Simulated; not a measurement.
## Collinear magnetic orders of Al3V

Wanted: the moments of Al3V and the energy of each order that was tried.

Method: LDA; plane-wave spin-polarised DFT, collinear, default PAW files, self-consistent single point.

**1. Starting point**

Symmetry: Pm-3m, No. 221, cubic system. Conventional cell: a = 3.905 Å, b = 3.905 Å, c = 3.905 Å, α = 90.00°, β = 90.00°, γ = 90.00°. Nearest to Al lie 8 Al at 2.76 Å and 4 V at 2.76 Å. Nearest to V lie 12 Al at 2.76 Å. Farther neighbours are not listed.

**2. Start 1: ferro +**

The first start has every moment pointing the same way.

Contents of input.yaml:

```yaml
crystal:
  lattice:
    - [3.905352, 0.0, 0.0]
    - [0.0, 3.905352, 0.0]
    - [0.0, 0.0, 3.905352]
  atoms:
    - { symbol: Al, position: [0.5, 0.5, 0.0] }
    - { symbol: Al, position: [0.5, 0.0, 0.5] }
    - { symbol: Al, position: [0.0, 0.5, 0.5] }
    - { symbol: V, position: [0.0, 0.0, 0.0], spin: 1.5 }
magnetization:
  spin_polarized: true
kpoints:
  mp_grid: { grid: [10, 10, 10] }
hamiltonian:
  xc: lda
scf:
  occupations: { method: fermi_dirac, width: 0.05 }
  lower_state_search: "off"
checkpoint:
  write: ground.run
  compress: false
  write_wavefunctions: false
  write_every: 100000
```

Started as:

```console
$ dft run input.yaml --threads 2 --pin off --max-ram 5120MiB --backend cpu --events-out ev --progress --plain --runs-dir out
```

Numbers of over 12 decimals in the logs are rounded to 6 here.

What it wrote:

```text
Engine: dft, aarch64-unknown-linux-gnu
Pseudopotentials: kind: paw
Pseudopotential: Al, paw, valence charge 3, recommended cutoff 420 eV (normal), Al.paw
Pseudopotential: V, paw, valence charge 13, recommended cutoff 420 eV (normal), V.paw
Functional definition: SPW92
  exchange = slater_x
  correlation = pw_c
Crystal: 4 atoms, lattice volume = 59.564 Å³
Basis set: ecut = 420 eV, 1189 PW (Γ)
Bands: 16, of which v1, the nominal top of the filled ones, is band 11 counted from 1 (10 counted from 0)
Symmetry: 48 space group operations
Space group: Pm-3m (ITA 221), of the structure as read, at distance tolerance 3.9e-5 Å
Magnetic group: BNS 221.92 (UNI 1594), of the structure as read, at distance tolerance 3.9e-5 Å
k-points: 56 of 1000
Non-local potential: Al, projectors of the file, l = 0: 2, l = 1: 2, l = 2: 1
Non-local potential: V, projectors of the file, l = 0: 3, l = 1: 2, l = 2: 3, l = 3: 1
PAW form: soft (Blöchl's): semilocal exchange-correlation on the pseudo side does not see the compensation charge
PAW frozen core: Al, regenerated for the run's functional, and the local potential with it (the file was generated under x = pbe(κ = 0.804, μ = 0.219515), c = pbe(β = 0.066725))
PAW frozen core: V, regenerated for the run's functional, and the local potential with it (the file was generated under x = pbe(κ = 0.804, μ = 0.219515), c = pbe(β = 0.066725))
PAW one-centre angular grid: Al, 110 points (default); XC on 64 Gauss nodes
PAW one-centre angular grid: V, 590 points (default); XC on 64 Gauss nodes
Initial density: superposition of atomic densities (chi_scale 0.1, normalization cell)
Starting moments: Σ|m| = 1.5 μB on 1 of 4 sites
Initial wavefunctions: pseudopotential atomic-orbital guess
Functional: x = slater, c = lda
SCF iter   1: F=—  HF=-4399.909029 eV  |F-HF|=—  |Δ(HF+E_count)|=         —  Δρ=2.39e-2 (↑1.72e-2 ↓2.39e-2)  dr2=1.31e0  dr2_m=9.95e-2  M=1.386 μB ∫|m|=1.456 μB  β_m=0.30  ethr=3.10e-3  ⟨swp⟩=5.9  Hψ=9721  notcnv=0
preconditioner: auto → Kerker (q_TF=auto, 2.311 Å⁻¹)  [metal: Δε(μ)=0.002 eV  Ē_g=5.543 eV  σ=0.050 eV  W_gap=0.01  n_scr=18 (ndim 8)  ℏωp=18.0 eV  f_vac=0.000  D(μ)=4.92/eV (n_scr^D=56)]
spin=Collinear: Kerker preconditioning applied to the charge; magnetization (m = ρ↑ − ρ↓) channel mixes plain (no charge-response kernel on spin).
SCF iter   2: F=—  HF=-4399.762224 eV  |F-HF|=—  |Δ(HF+E_count)|=   1.47e-1  Δρ=2.33e-2 (↑2.33e-2 ↓1.49e-2)  dr2=3.96e-1  dr2_m=1.31e-1  M=1.220 μB ∫|m|=1.287 μB  β_m=0.30  ethr=3.10e-3  ⟨swp⟩=2.0  Hψ=3112  notcnv=0
SCF iter   3: F=—  HF=-4399.669418 eV  |F-HF|=—  |Δ(HF+E_count)|=   9.28e-2  Δρ=1.38e-2 (↑1.24e-2 ↓1.38e-2)  dr2=2.88e-1  dr2_m=5.74e-2  M=1.229 μB ∫|m|=1.301 μB  β_m=0.30  ethr=1.80e-3  ⟨swp⟩=2.0  Hψ=2243  notcnv=0
SCF iter   4: F=—  HF=-4399.562790 eV  |F-HF|=—  |Δ(HF+E_count)|=   1.07e-1  Δρ=9.67e-3 (↑9.16e-3 ↓9.67e-3)  dr2=4.89e-3  dr2_m=4.72e-2  M=1.155 μB ∫|m|=1.228 μB  β_m=0.30  ethr=1.31e-3  ⟨swp⟩=2.2  Hψ=3085  notcnv=0
SCF iter   5: F=—  HF=-4399.567394 eV  |F-HF|=—  |Δ(HF+E_count)|=   4.60e-3  Δρ=9.22e-3 (↑9.22e-3 ↓7.52e-3)  dr2=8.54e-3  dr2_m=3.75e-2  M=1.110 μB ∫|m|=1.181 μB  β_m=0.30  ethr=2.22e-5  ⟨swp⟩=1.7  Hψ=2910  notcnv=0
SCF iter   6: F=—  HF=-4399.569857 eV  |F-HF|=—  |Δ(HF+E_count)|=   2.46e-3  Δρ=6.96e-3 (↑5.98e-3 ↓6.96e-3)  dr2=6.68e-4  dr2_m=2.28e-2  M=1.092 μB ∫|m|=1.162 μB  β_m=0.30  ethr=2.22e-5  ⟨swp⟩=2.5  Hψ=2989  notcnv=0
SCF iter   7: F=—  HF=-4399.572640 eV  |F-HF|=—  |Δ(HF+E_count)|=   2.78e-3  Δρ=6.01e-3 (↑6.01e-3 ↓5.77e-3)  dr2=1.15e-4  dr2_m=1.89e-2  M=1.057 μB ∫|m|=1.124 μB  β_m=0.30  ethr=3.04e-6  ⟨swp⟩=1.5  Hψ=2455  notcnv=0
SCF iter   8: F=—  HF=-4399.574891 eV  |F-HF|=—  |Δ(HF+E_count)|=   2.25e-3  Δρ=5.32e-3 (↑5.32e-3 ↓5.09e-3)  dr2=8.32e-5  dr2_m=1.48e-2  M=1.028 μB ∫|m|=1.093 μB  β_m=0.30  ethr=5.23e-7  ⟨swp⟩=2.3  Hψ=3110  notcnv=0
SCF iter   9: F=—  HF=-4399.576660 eV  |F-HF|=—  |Δ(HF+E_count)|=   1.77e-3  Δρ=4.88e-3 (↑4.88e-3 ↓4.52e-3)  dr2=1.40e-4  dr2_m=1.20e-2  M=1.000 μB ∫|m|=1.062 μB  β_m=0.30  ethr=3.78e-7  ⟨swp⟩=2.1  Hψ=2872  notcnv=0
SCF iter  10: F=—  HF=-4399.578166 eV  |F-HF|=—  |Δ(HF+E_count)|=   1.51e-3  Δρ=4.51e-3 (↑4.51e-3 ↓4.11e-3)  dr2=1.55e-4  dr2_m=1.01e-2  M=0.971 μB ∫|m|=1.031 μB  β_m=0.30  ethr=3.78e-7  ⟨swp⟩=2.0  Hψ=3049  notcnv=0
[...]
spin-set hold released at iteration 15 (site moments' squared step at or under half its running peak, from the soft ceiling on): the magnetisation degrees of freedom join the quasi-Newton model from the next iteration; the mixer history was flushed
[...]
SCF iter  31: F=—  HF=-4399.601348 eV  |F-HF|=—  |Δ(HF+E_count)|=   7.27e-4  Δρ=1.55e-3 (↑6.71e-4 ↓1.55e-3)  dr2=1.20e-3  dr2_m=4.41e-4  M=0.153 μB ∫|m|=0.163 μB  β_m=0.13  ethr=3.73e-7  ⟨swp⟩=2.0  Hψ=3117  notcnv=0
SCF iter  32: F=—  HF=-4399.601871 eV  |F-HF|=—  |Δ(HF+E_count)|=   5.23e-4  Δρ=5.88e-4 (↑5.88e-4 ↓4.56e-4)  dr2=2.28e-4  dr2_m=9.69e-5  M=0.044 μB ∫|m|=0.049 μB  β_m=0.47  ethr=3.73e-7  ⟨swp⟩=2.1  Hψ=3297  notcnv=0
SCF iter  33: F=—  HF=-4399.601936 eV  |F-HF|=—  |Δ(HF+E_count)|=   6.43e-5  Δρ=3.70e-4 (↑3.47e-4 ↓3.70e-4)  dr2=2.02e-4  dr2_m=3.53e-5  M=0.027 μB ∫|m|=0.030 μB  β_m=0.73  ethr=3.73e-7  ⟨swp⟩=2.7  Hψ=3058  notcnv=0
SCF iter  34: F=—  HF=-4399.601964 eV  |F-HF|=—  |Δ(HF+E_count)|=   2.84e-5  Δρ=1.81e-4 (↑1.81e-4 ↓1.58e-4)  dr2=8.56e-5  dr2_m=1.93e-7  M=0.002 μB ∫|m|=0.002 μB  β_m=0.73  ethr=3.73e-7  ⟨swp⟩=2.0  Hψ=2613  notcnv=0
SCF iter  35: F=—  HF=-4399.601955 eV  |F-HF|=—  |Δ(HF+E_count)|=   9.29e-6  Δρ=8.39e-5 (↑8.39e-5 ↓3.37e-5)  dr2=9.74e-6  dr2_m=4.35e-7  M=0.006 μB ∫|m|=0.006 μB  β_m=0.86  ethr=3.73e-7  ⟨swp⟩=1.3  Hψ=1890  notcnv=0
iter 36 did not close the SCF: its close was put off for a magnetic moment that had not settled (scf_convergence_deferred on its scf_iter line)
SCF iter  36: F=-4399.601955 eV  HF=-4399.601955 eV  |F-HF|=5.06e-8  |Δ(HF+E_count)|=   1.06e-7  Δρ=8.79e-6 (↑8.79e-6 ↓7.10e-6)  dr2=8.74e-8  dr2_m=4.67e-9  M=0.000 μB ∫|m|=0.001 μB  β_m=0.93  ethr=4.55e-10  ⟨swp⟩=1.8  Hψ=4726  notcnv=0
iter 37 did not close the SCF: its close was put off for a magnetic moment that had not settled (scf_convergence_deferred on its scf_iter line)
SCF iter  37: F=-4399.601955 eV  HF=-4399.601955 eV  |F-HF|=1.01e-8  |Δ(HF+E_count)|=   1.90e-9  Δρ=3.50e-6 (↑3.50e-6 ↓1.75e-6)  dr2=1.37e-8  dr2_m=4.85e-10  M=-0.000 μB ∫|m|=0.000 μB  β_m=0.97  ethr=3.97e-10  ⟨swp⟩=1.0  Hψ=4562  notcnv=0
SCF iter  38: F=-4399.601955 eV  HF=-4399.601955 eV  |F-HF|=2.16e-10  |Δ(HF+E_count)|=  8.69e-10  Δρ=3.01e-7 (↑3.01e-7 ↓2.41e-7)  dr2=2.40e-10  dr2_m=8.48e-13  M=0.000 μB ∫|m|=0.000 μB  ethr=6.21e-11  ⟨swp⟩=1.0  Hψ=4233  notcnv=0
WARN: the starting moments were not kept: the SCF closed with an absolute magnetisation of 3.6e-6 μB, where they sum to 1.5 μB in size (1 site). That is at most 0.1 of that sum. Measured as dr2_m measures the in/out step, that magnetisation stands 7.5e-12 eV from none, at or under the dr2_threshold of 1.0e-7 eV: it is no larger than a step whose dr2_m would equal this threshold. The system may hold no moment; this SC [...]
SCF 1 converged in 38 iterations: F = -4399.601955 eV  dr2 = 2.40e-10
  greatest PAW one-centre occupation: 0.999 electrons in one spin orbital (limit 2), on the V atom at site 3 (counted from 0), in its partial waves of l = 0
SCF converged after 38 iterations
Magnetization: 0.0000 μB (11.0000 up, 11.0000 down)
Absolute magnetization: 0.0000 μB (∫|ρ↑−ρ↓|, with the PAW one-centre terms)
Spin contamination: 0.0000 ħ² per cell (⟨S²⟩ above its minimum at these occupations)
Per-site moments (μB) at R_I (Å): [(5.065482075133072e-10, 1.139119), (5.06548585628001e-10, 1.139119), (5.06548191342098e-10, 1.139119), (2.9990174254757056e-6, 1.139119)]
Free energy (F): -4399.601955 eV
Harris-Foulkes:  -4399.601955 eV  (|F-HF|=2.16e-10)
Internal energy: -4399.573281 eV  (E = F + TS)
E sigma→0 (E₀):  -4399.587618 eV
Entropy (-TS):   -0.028674 eV (-7.168 meV/atom)
Fermi energy:    10.455059 eV
--- Per-component energies (eV) ---
  E_band       = -178.169046
  E_kinetic    = 408.210240
  E_local      = -1539.411430  (includes V_loc(G=0)·N_el)
  E_nonlocal   = -5.888965
  E_hartree    = 713.003365
  E_xc         = -248.112584
  E_vxc        = -253.729738  (∫ρ·V_xc dr)
  E_paw        = -2393.364326  (= ΣΔE_a)
  E_vpaw       = -213.356923  (= ΣTr[D̂ρ^β])
  E_aug_tail   = 0.000240  (compensation charges beyond the density's cutoff)
  E_ewald      = -1334.523120
  E_core_change = 0.513299  (= ΣΔE_core)
  E_smearing   = -0.028674  (= −TS)
  E_closure    = 0.000000  (closes the sum)
  Σ components = -4399.601955   (vs F -4399.601955, Δ=0.00e0)
```

The job ended after 11 s (2 threads of Arm Neoverse V1, shared host; peak memory 0.35 GiB; 20 s of CPU time).

The site moment vanishes on all atoms.

The run ends non-magnetic by the rule used here (no moment over 0.15 μB; the largest is 0.000).

**3. Order 2, typed as antiferro q=(1/2,1/2,1/2) +−**

Wavevectors q are in fractions of the reciprocal vectors of the first cell as typed.

Now an order with opposed moments, at the same cutoff and smearing.

This order needs a doubled cell of 8 atoms.

input.yaml, the sections that differ from step 2:

```yaml
crystal:
  lattice:
    - [7.810704, 0.0, 0.0]
    - [3.905352, 3.905352, 0.0]
    - [3.905352, 0.0, 3.905352]
  atoms:
    - { symbol: Al, position: [0.0, 0.5, 0.0] }
    - { symbol: Al, position: [0.5, 0.5, 0.0] }
    - { symbol: Al, position: [0.0, 0.0, 0.5] }
    - { symbol: Al, position: [0.5, 0.0, 0.5] }
    - { symbol: Al, position: [0.5, 0.5, 0.5] }
    - { symbol: Al, position: [0.0, 0.5, 0.5] }
    - { symbol: V, position: [0.0, 0.0, 0.0], spin: 1.5 }
    - { symbol: V, position: [0.5, 0.0, 0.0], spin: -1.5 }
kpoints:
  mp_grid: { grid: [5, 10, 10] }
# magnetization, hamiltonian, scf, checkpoint: as in step 2
```

What it wrote:

```text
[...]
Crystal: 8 atoms, lattice volume = 119.127 Å³
Basis set: ecut = 420 eV, 2277 PW (Γ)
Bands: 32, of which v1, the nominal top of the filled ones, is band 22 counted from 1 (21 counted from 0)
[... 1 set-up line as in the run before ...]
[...]
k-points: 28 of 500
[...]
Starting moments: Σ|m| = 3 μB on 2 of 8 sites
Starting magnetic order: antiferromagnet; a translation exchanges its spin sublattices: spin-degenerate at every k-point
[...]
SCF iter   1: F=—  HF=-8799.810650 eV  |F-HF|=—  |Δ(HF+E_count)|=         —  Δρ=2.21e-2 (↑2.21e-2 ↓2.21e-2)  dr2=2.37e0  dr2_m=2.56e-1  M=0.000 μB ∫|m|=2.687 μB  β_m=0.30  ethr=3.10e-3  ⟨swp⟩=6.4  Hψ=3911  notcnv=0
[...]
SCF iter  15: F=—  HF=-8799.191463 eV  |F-HF|=—  |Δ(HF+E_count)|=   1.38e-3  Δρ=2.86e-3 (↑2.86e-3 ↓2.86e-3)  dr2=1.76e-3  dr2_m=8.59e-3  M=0.000 μB ∫|m|=1.660 μB  β_m=0.30  ethr=2.62e-7  ⟨swp⟩=2.0  Hψ=1149  notcnv=0  defer=30
[...]
spin-set hold released at iteration 15 (site moments contracting): the magnetisation degrees of freedom join the quasi-Newton model from the next iteration; the mixer history was flushed
SCF iter  16: F=—  HF=-8799.192483 eV  |F-HF|=—  |Δ(HF+E_count)|=   1.02e-3  Δρ=2.46e-3 (↑2.46e-3 ↓2.46e-3)  dr2=9.52e-5  dr2_m=6.53e-3  M=0.000 μB ∫|m|=1.628 μB  β_m=0.65  ethr=2.62e-7  ⟨swp⟩=2.0  Hψ=1518  notcnv=0  defer=30
[...]
SCF iter  47: F=-8799.203908 eV  HF=-8799.203908 eV  |F-HF|=2.50e-9  |Δ(HF+E_count)|=   1.53e-8  Δρ=8.01e-7 (↑8.01e-7 ↓8.01e-7)  dr2=2.83e-9  dr2_m=1.15e-11  M=0.000 μB ∫|m|=0.007 μB  ethr=9.44e-12  ⟨swp⟩=1.0  Hψ=3609  notcnv=0
SCF 1 converged in 47 iterations: F = -8799.203908 eV  dr2 = 2.83e-9
[...]
SCF converged after 47 iterations
Magnetization: 0.0000 μB (22.0000 up, 22.0000 down)
Absolute magnetization: 0.0072 μB (∫|ρ↑−ρ↓|, with the PAW one-centre terms)
[...]
Per-site moments (μB) at R_I (Å): [(8.561110606066138e-18, 1.139119), (-8.557723921843192e-18, 1.139119), (3.617928679797321e-18, 1.139119), (-3.648677593954726e-18, 1.139119), (-6.970124831717204e-18, 1.139119), (6.977775221638728e-18, 1.139119), (-0.00300126, 1.139119), (0.00300126, 1.139119)]
Free energy (F): -8799.203908 eV
[...]
Internal energy: -8799.146560 eV  (E = F + TS)
E sigma→0 (E₀):  -8799.175234 eV
Entropy (-TS):   -0.057348 eV (-7.169 meV/atom)
Fermi energy:    10.455045 eV
[...]
```

It took 14 s on 2 threads; peak memory 0.47 GiB.

Site moment by atom:

| atom | site moment (μB) |
| --- | --- |
| Al1 | 0.0000 |
| Al2 | 0.0000 |
| Al3 | 0.0000 |
| Al4 | 0.0000 |
| Al5 | 0.0000 |
| Al6 | 0.0000 |
| V7 | -0.0030 |
| V8 | 0.0030 |

The run ends non-magnetic by the rule used here (no moment over 0.15 μB; the largest is 0.003).

**4. Results**

```yaml
lowest_state_found: non-magnetic
starts_that_kept_a_moment: 0 of 2
```

None of the 2 starts keeps a moment, so these runs find no magnetism at this level; orders in larger cells may still exist. The runs' energies spread over under 0.001 meV an atom.

What this leaves open: Only free energies at a smearing of 0.05 eV are compared; with states at the Fermi level the differences shift at zero width. Only 1 distinct collinear end states were compared; further patterns, canted and longer-period orders are not in the ranking. The cell is a computed entry of a database, at its computed volume; whether it is the phase that this substance takes at low temperature was not checked, so the results belong to this structure alone. The program's own search for lower states was off in the run that this rests on.

[Logs and program files are shortened in this print: banners, set-up blocks, solver, clock and traceback lines can be left out without a mark of their own.]

[Logs are printed without paths, hosts, clocks, repeated set-up lines and the standing remarks that a program may print on its own settings, such as how far it seeks lower states.]

[Hosts, paths, dates, database ids (printed as entryN), source tags and the programs' standing remarks are cut or masked in the printed files.]

[Where a cell is said to come from a database of computed structures, the database is the Materials Project.]
